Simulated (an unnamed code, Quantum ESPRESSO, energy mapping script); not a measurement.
# Spin model of CrBr2 from collinear orders, part 2 of 2

Wanted: the magnetic order of CrBr2, its couplings and an estimate of its ordering temperature, by PBE+U (3.15 eV), QE, GBRV.

PBE with U = 3.15 eV on Cr d, ortho-atomic projectors; plane waves, U on orthogonalised atomic orbitals unless named otherwise, collinear spin, no spin–orbit coupling.

So far. Step 3 (Run 1 (parallel; cell A, 6 atoms)): The run ends ferromagnetic. Step 4 (Order 2: compensated +−, cell A of 6 atoms): The run ends antiferromagnetic, 4.05 meV a magnetic atom below the parallel order of its cell, a difference that unlike orbital or electronic states can set, not exchange alone.

### Step 5. Run 3 (parallel; cell B, 6 atoms)

Level of this step: PBE with U = 3.15 eV on Cr d, ortho-atomic projectors, GBRV potentials (Quantum ESPRESSO).

A new cell needs its own zero of energy.

This run holds the same structure in another cell (a 4.168 → 3.662 Å, b 6.507 → 7.367 Å, c 6.648 → 7.489 Å, α 86.4 → 114.2°, β 81.8 → 90.0°, γ 84.2 → 104.4°).

Input file pw.in:

```
&control
  calculation = 'scf'
  prefix = 'pw'
  outdir = './tmp/'
  pseudo_dir = './pseudo/'
  verbosity = 'low'
/
&system
  ibrav = 0
  nat = 6
  ntyp = 2
  ecutwfc = 45
  ecutrho = 360
  nbnd = 44
  occupations = 'smearing'
  smearing = 'fd'
  degauss = 0.00367493
  nspin = 2
  starting_magnetization(1) = 0.2143
/
&electrons
  conv_thr = 1.5e-08
  electron_maxstep = 120
  mixing_beta = 0.3
  mixing_mode = 'plain'
/
ATOMIC_SPECIES
  Cr 51.9961 Cr.upf
  Br 79.9040 Br.upf
CELL_PARAMETERS angstrom
  0.00000000 -3.66211000 0.00000000
  -3.01782200 1.83105500 -6.46594600
  7.48933800 0.00000000 0.00000000
ATOMIC_POSITIONS crystal
  Cr 0.00000000 0.00000000 0.00000000
  Cr 0.50000000 0.00000000 0.50000000
  Br 0.88338600 0.76677200 0.52916000
  Br 0.38338600 0.76677200 0.02916000
  Br 0.61661400 0.23322800 0.97084000
  Br 0.11661400 0.23322800 0.47084000
K_POINTS automatic
  7 7 4 0 0 0
HUBBARD {ortho-atomic}
U Cr-3d 3.15
```

Run with:

```bash
$ OMP_NUM_THREADS=1 mpirun -n 4 pw.x -nk 4 -in pw.in > pw.out
```

Log:

```text
[banner, memory and clock lines left out]
Program PWSCF v.7.5 starts
[...]
unit-cell volume          =    1196.7502 (a.u.)^3
     number of atoms/cell      =            6
[...]
number of electrons       =        56.00
     number of Kohn-Sham states=           44
     kinetic-energy cutoff     =      45.0000  Ry
     charge density cutoff     =     360.0000  Ry
[...]
The total energy is F=E-TS. E is the sum of the following terms:
     one-electron contribution =    -347.70740506 Ry
     hartree contribution      =     188.76927045 Ry
     xc contribution           =    -149.90726853 Ry
     ewald contribution        =    -229.80619960 Ry
     Hubbard energy            =       0.10961158 Ry
     total magnetization       =     8.00 Bohr mag/cell
     absolute magnetization    =     8.52 Bohr mag/cell
     convergence has been achieved in  13 iterations
[key lines of the parts left out:]
!    total energy              =    -538.54199116 Ry
the Fermi energy is     4.5698 ev
```

The run ends ferromagnetic. For each magnetic atom its energy differs from the parallel run of the first cell by 0.05 meV, an error that one common reference would have brought in.

### Step 6. Compensated +− start in cell B (6 atoms)

This order reverses 0 of the 2 neighbours at 3.66 Å, 4 of the 4 neighbours at 4.17 Å and 2 of the 2 neighbours at 6.51 Å, counted for an average magnetic atom.

Changes to pw.in since step 5:

```diff
@@ -10,6 +10,6 @@
   nat = 6
-  ntyp = 2
+  ntyp = 3
   ecutwfc = 45
   ecutrho = 360
-  nbnd = 44
+  nbnd = 40
   occupations = 'smearing'
@@ -19,2 +19,3 @@
   starting_magnetization(1) = 0.2143
+  starting_magnetization(2) = -0.2143
 /
@@ -27,3 +28,4 @@
 ATOMIC_SPECIES
-  Cr 51.9961 Cr.upf
+  Cr1 51.9961 Cr.upf
+  Cr2 51.9961 Cr.upf
   Br 79.9040 Br.upf
@@ -34,4 +36,4 @@
 ATOMIC_POSITIONS crystal
-  Cr 0.00000000 0.00000000 0.00000000
-  Cr 0.50000000 0.00000000 0.50000000
+  Cr1 0.00000000 0.00000000 0.00000000
+  Cr2 0.50000000 0.00000000 0.50000000
   Br 0.88338600 0.76677200 0.52916000
@@ -43,2 +45,3 @@
 HUBBARD {ortho-atomic}
-U Cr-3d 3.15
+U Cr1-3d 3.15
+U Cr2-3d 3.15
```

Log:

```text
[banner, memory and clock lines left out]
Program PWSCF v.7.5 starts
[...]
unit-cell volume          =    1196.7502 (a.u.)^3
     number of atoms/cell      =            6
[...]
number of electrons       =        56.00
     number of Kohn-Sham states=           40
     kinetic-energy cutoff     =      45.0000  Ry
     charge density cutoff     =     360.0000  Ry
[...]
The total energy is F=E-TS. E is the sum of the following terms:
     one-electron contribution =    -347.69784359 Ry
     hartree contribution      =     188.75337090 Ry
     xc contribution           =    -149.90275061 Ry
     ewald contribution        =    -229.80619960 Ry
     Hubbard energy            =       0.11049465 Ry
     total magnetization       =    -0.00 Bohr mag/cell
     absolute magnetization    =     8.50 Bohr mag/cell
     convergence has been achieved in  12 iterations
[key lines of the parts left out:]
!    total energy              =    -538.54292825 Ry
the Fermi energy is     4.4725 ev
```

The run ends antiferromagnetic, 6.37 meV a magnetic atom below the parallel order of its cell, a difference that unlike orbital or electronic states can set, not exchange alone.

### Step 7. Order 5: parallel, cell C of 6 atoms

A new cell needs its own zero of energy.

This run holds the same structure in another cell (b 7.367 → 4.168 Å, c 7.489 → 13.013 Å, α 114.2 → 95.8°, γ 104.4 → 116.1°).

Input file pw.in:

```
&control
  calculation = 'scf'
  prefix = 'pw'
  outdir = './tmp/'
  pseudo_dir = './pseudo/'
  verbosity = 'low'
/
&system
  ibrav = 0
  nat = 6
  ntyp = 2
  ecutwfc = 45
  ecutrho = 360
  nbnd = 44
  occupations = 'smearing'
  smearing = 'fd'
  degauss = 0.00367493
  nspin = 2
  starting_magnetization(1) = 0.2143
/
&electrons
  conv_thr = 1.5e-08
  electron_maxstep = 120
  mixing_beta = 0.3
  mixing_mode = 'plain'
/
ATOMIC_SPECIES
  Cr 51.9961 Cr.upf
  Br 79.9040 Br.upf
CELL_PARAMETERS angstrom
  0.00000000 -3.66211000 0.00000000
  -3.74466900 1.83105500 0.00000000
  1.45369400 0.00000000 -12.93189200
ATOMIC_POSITIONS crystal
  Cr 0.00000000 0.00000000 0.50000000
  Cr 0.00000000 0.00000000 0.00000000
  Br 0.35422600 0.70845200 0.38338600
  Br 0.35422600 0.70845200 0.88338600
  Br 0.64577400 0.29154800 0.11661400
  Br 0.64577400 0.29154800 0.61661400
K_POINTS automatic
  7 7 2 0 0 0
HUBBARD {ortho-atomic}
U Cr-3d 3.15
```

Log:

```text
[banner, memory and clock lines left out]
Program PWSCF v.7.5 starts
[...]
unit-cell volume          =    1196.7502 (a.u.)^3
     number of atoms/cell      =            6
[...]
number of electrons       =        56.00
     number of Kohn-Sham states=           44
     kinetic-energy cutoff     =      45.0000  Ry
     charge density cutoff     =     360.0000  Ry
[...]
The total energy is F=E-TS. E is the sum of the following terms:
     one-electron contribution =    -347.70740308 Ry
     hartree contribution      =     188.76926473 Ry
     xc contribution           =    -149.90726624 Ry
     ewald contribution        =    -229.80619960 Ry
     Hubbard energy            =       0.10961227 Ry
     total magnetization       =     8.00 Bohr mag/cell
     absolute magnetization    =     8.52 Bohr mag/cell
     convergence has been achieved in  13 iterations
[key lines of the parts left out:]
!    total energy              =    -538.54199191 Ry
the Fermi energy is     4.5697 ev
```

The run ends ferromagnetic. For each magnetic atom its energy differs from the parallel run of the first cell by 0.04 meV, an error that one common reference would have brought in.

### Step 8. Order 6: compensated +−, cell C of 6 atoms

This order reverses 0 of the 2 neighbours at 3.66 Å, 0 of the 4 neighbours at 4.17 Å and 2 of the 2 neighbours at 6.51 Å, counted for an average magnetic atom.

Changes to pw.in since step 7:

```diff
@@ -10,6 +10,6 @@
   nat = 6
-  ntyp = 2
+  ntyp = 3
   ecutwfc = 45
   ecutrho = 360
-  nbnd = 44
+  nbnd = 40
   occupations = 'smearing'
@@ -19,2 +19,3 @@
   starting_magnetization(1) = 0.2143
+  starting_magnetization(2) = -0.2143
 /
@@ -27,3 +28,4 @@
 ATOMIC_SPECIES
-  Cr 51.9961 Cr.upf
+  Cr1 51.9961 Cr.upf
+  Cr2 51.9961 Cr.upf
   Br 79.9040 Br.upf
@@ -34,4 +36,4 @@
 ATOMIC_POSITIONS crystal
-  Cr 0.00000000 0.00000000 0.50000000
-  Cr 0.00000000 0.00000000 0.00000000
+  Cr1 0.00000000 0.00000000 0.50000000
+  Cr2 0.00000000 0.00000000 0.00000000
   Br 0.35422600 0.70845200 0.38338600
@@ -43,2 +45,3 @@
 HUBBARD {ortho-atomic}
-U Cr-3d 3.15
+U Cr1-3d 3.15
+U Cr2-3d 3.15
```

Log:

```text
[banner, memory and clock lines left out]
Program PWSCF v.7.5 starts
[...]
unit-cell volume          =    1196.7502 (a.u.)^3
     number of atoms/cell      =            6
[...]
number of electrons       =        56.00
     number of Kohn-Sham states=           40
     kinetic-energy cutoff     =      45.0000  Ry
     charge density cutoff     =     360.0000  Ry
[...]
The total energy is F=E-TS. E is the sum of the following terms:
     one-electron contribution =    -347.70822336 Ry
     hartree contribution      =     188.77022402 Ry
     xc contribution           =    -149.90738170 Ry
     ewald contribution        =    -229.80619960 Ry
     Hubbard energy            =       0.10958712 Ry
     total magnetization       =     0.00 Bohr mag/cell
     absolute magnetization    =     8.52 Bohr mag/cell
     convergence has been achieved in  14 iterations
[key lines of the parts left out:]
!    total energy              =    -538.54199353 Ry
the Fermi energy is     4.5965 ev
```

The run ends antiferromagnetic, 0.01 meV a magnetic atom below the parallel order of its cell, a difference that unlike orbital or electronic states can set, not exchange alone.

### Step 9. Order 7: parallel, cell D of 6 atoms

The parallel order again, as the reference for this cell.

This run holds the same structure in another cell (a 3.662 → 4.168 Å, b 4.168 → 6.648 Å, c 13.013 → 7.367 Å, α 95.8 → 64.1°, β 90.0 → 75.0°, γ 116.1 → 81.8°).

Input file pw.in:

```
&control
  calculation = 'scf'
  prefix = 'pw'
  outdir = './tmp/'
  pseudo_dir = './pseudo/'
  verbosity = 'low'
/
&system
  ibrav = 0
  nat = 6
  ntyp = 2
  ecutwfc = 45
  ecutrho = 360
  nbnd = 44
  occupations = 'smearing'
  smearing = 'fd'
  degauss = 0.00367493
  nspin = 2
  starting_magnetization(1) = 0.2143
/
&electrons
  conv_thr = 1.5e-08
  electron_maxstep = 120
  mixing_beta = 0.3
  mixing_mode = 'plain'
/
ATOMIC_SPECIES
  Cr 51.9961 Cr.upf
  Br 79.9040 Br.upf
CELL_PARAMETERS angstrom
  3.74466900 -1.83105500 0.00000000
  3.74466900 5.49316500 0.00000000
  3.01782200 1.83105500 6.46594600
ATOMIC_POSITIONS crystal
  Cr 0.00000000 0.00000000 0.00000000
  Cr 0.50000000 0.50000000 0.00000000
  Br 0.85204700 0.20627300 0.23322800
  Br 0.35204700 0.70627300 0.23322800
  Br 0.14795300 0.79372700 0.76677200
  Br 0.64795300 0.29372700 0.76677200
K_POINTS automatic
  6 4 4 0 0 0
HUBBARD {ortho-atomic}
U Cr-3d 3.15
```

Log:

```text
[banner, memory and clock lines left out]
Program PWSCF v.7.5 starts
[...]
unit-cell volume          =    1196.7502 (a.u.)^3
     number of atoms/cell      =            6
[...]
number of electrons       =        56.00
     number of Kohn-Sham states=           44
     kinetic-energy cutoff     =      45.0000  Ry
     charge density cutoff     =     360.0000  Ry
[...]
The total energy is F=E-TS. E is the sum of the following terms:
     one-electron contribution =    -347.70749612 Ry
     hartree contribution      =     188.76933591 Ry
     xc contribution           =    -149.90725142 Ry
     ewald contribution        =    -229.80619960 Ry
     Hubbard energy            =       0.10961394 Ry
     total magnetization       =     8.00 Bohr mag/cell
     absolute magnetization    =     8.52 Bohr mag/cell
     convergence has been achieved in  13 iterations
[key lines of the parts left out:]
!    total energy              =    -538.54199729 Ry
the Fermi energy is     4.5677 ev
```

The run ends ferromagnetic. For each magnetic atom its energy differs from the parallel run of the first cell by 0.00 meV, an error that one common reference would have brought in.

### Step 10. Order 8: compensated +−, cell D of 6 atoms

This order reverses 2 of the 2 neighbours at 3.66 Å, 2 of the 4 neighbours at 4.17 Å and 2 of the 2 neighbours at 6.51 Å, counted for an average magnetic atom.

Changes to pw.in since step 9:

```diff
@@ -10,6 +10,6 @@
   nat = 6
-  ntyp = 2
+  ntyp = 3
   ecutwfc = 45
   ecutrho = 360
-  nbnd = 44
+  nbnd = 40
   occupations = 'smearing'
@@ -19,2 +19,3 @@
   starting_magnetization(1) = 0.2143
+  starting_magnetization(2) = -0.2143
 /
@@ -27,3 +28,4 @@
 ATOMIC_SPECIES
-  Cr 51.9961 Cr.upf
+  Cr1 51.9961 Cr.upf
+  Cr2 51.9961 Cr.upf
   Br 79.9040 Br.upf
@@ -34,4 +36,4 @@
 ATOMIC_POSITIONS crystal
-  Cr 0.00000000 0.00000000 0.00000000
-  Cr 0.50000000 0.50000000 0.00000000
+  Cr1 0.00000000 0.00000000 0.00000000
+  Cr2 0.50000000 0.50000000 0.00000000
   Br 0.85204700 0.20627300 0.23322800
@@ -43,2 +45,3 @@
 HUBBARD {ortho-atomic}
-U Cr-3d 3.15
+U Cr1-3d 3.15
+U Cr2-3d 3.15
```

Log:

```text
[banner, memory and clock lines left out]
Program PWSCF v.7.5 starts
[...]
unit-cell volume          =    1196.7502 (a.u.)^3
     number of atoms/cell      =            6
[...]
number of electrons       =        56.00
     number of Kohn-Sham states=           40
     kinetic-energy cutoff     =      45.0000  Ry
     charge density cutoff     =     360.0000  Ry
[...]
The total energy is F=E-TS. E is the sum of the following terms:
     one-electron contribution =    -347.69310319 Ry
     hartree contribution      =     188.74710777 Ry
     xc contribution           =    -149.90145039 Ry
     ewald contribution        =    -229.80619960 Ry
     Hubbard energy            =       0.11104820 Ry
     total magnetization       =    -0.00 Bohr mag/cell
     absolute magnetization    =     8.45 Bohr mag/cell
     convergence has been achieved in  14 iterations
[key lines of the parts left out:]
!    total energy              =    -538.54259720 Ry
the Fermi energy is     4.5051 ev
```

The run ends antiferromagnetic, 4.08 meV a magnetic atom below the parallel order of its cell, a difference that unlike orbital or electronic states can set, not exchange alone.

### Step 11. From energies to couplings

Each energy difference is a sum of couplings weighted by the pairs that the order reverses. A few near shells are fitted to the differences by least squares. Energies are those extrapolated to zero occupation width, not the free energies F.

Energies from the parallel order of the same cell:

```csv
order,atoms,energy (meV a magnetic atom),moments (μB),moments kept as typed,"opposed neighbours at 3.66, 4.17, 6.51 Å"
parallel in cell A,6,0.00,3.60,yes,"0, 0, 0"
compensated +− in cell A,6,-4.05,3.58,yes,"2, 2, 0"
parallel in cell B,6,0.00,3.60,yes,"0, 0, 0"
compensated +− in cell B,6,-6.37,3.59,yes,"0, 4, 2"
parallel in cell C,6,0.00,3.60,yes,"0, 0, 0"
compensated +− in cell C,6,-0.01,3.60,yes,"0, 0, 2"
parallel in cell D,6,0.00,3.60,yes,"0, 0, 0"
compensated +− in cell D,6,-4.08,3.58,yes,"2, 2, 2"
```

Couplings from the energies, with E = −Σ J e·e over ordered pairs:

```csv
pair,distance (Å),neighbours,J (meV)
Cr–Cr,3.66,2,-0.220
Cr–Cr,4.17,4,-0.795
Cr–Cr,6.51,2,-0.00412
```

### Step 12. Outcome

```
couplings : not to be trusted
```

The warning signs here (open shells started apart) can come from unlike orbital states, and these open shells were not started from one set of occupation matrices, so the fitted couplings are not taken as the crystal's.

1 further run of the session is left out of this account and of its counts and ranges: runs hit by known faults of a program or its files, repeats, responses too ill-conditioned to give a U, cells squeezed past sense, harmless faults, or fits whose shells could not be counted again from the structure.

[Logs and program files are shortened in this print: banners, set-up blocks, solver, clock and traceback lines can be left out without a mark of their own.]

[Logs are printed without paths, hosts, clocks, repeated set-up lines and the standing remarks that a program may print on its own settings, such as how far it seeks lower states.]

[Hosts, paths, dates, database ids (printed as entryN), source tags and the programs' standing remarks are cut or masked in the printed files.]

[Where a cell is said to come from a database of computed structures, the database is the Materials Project.]
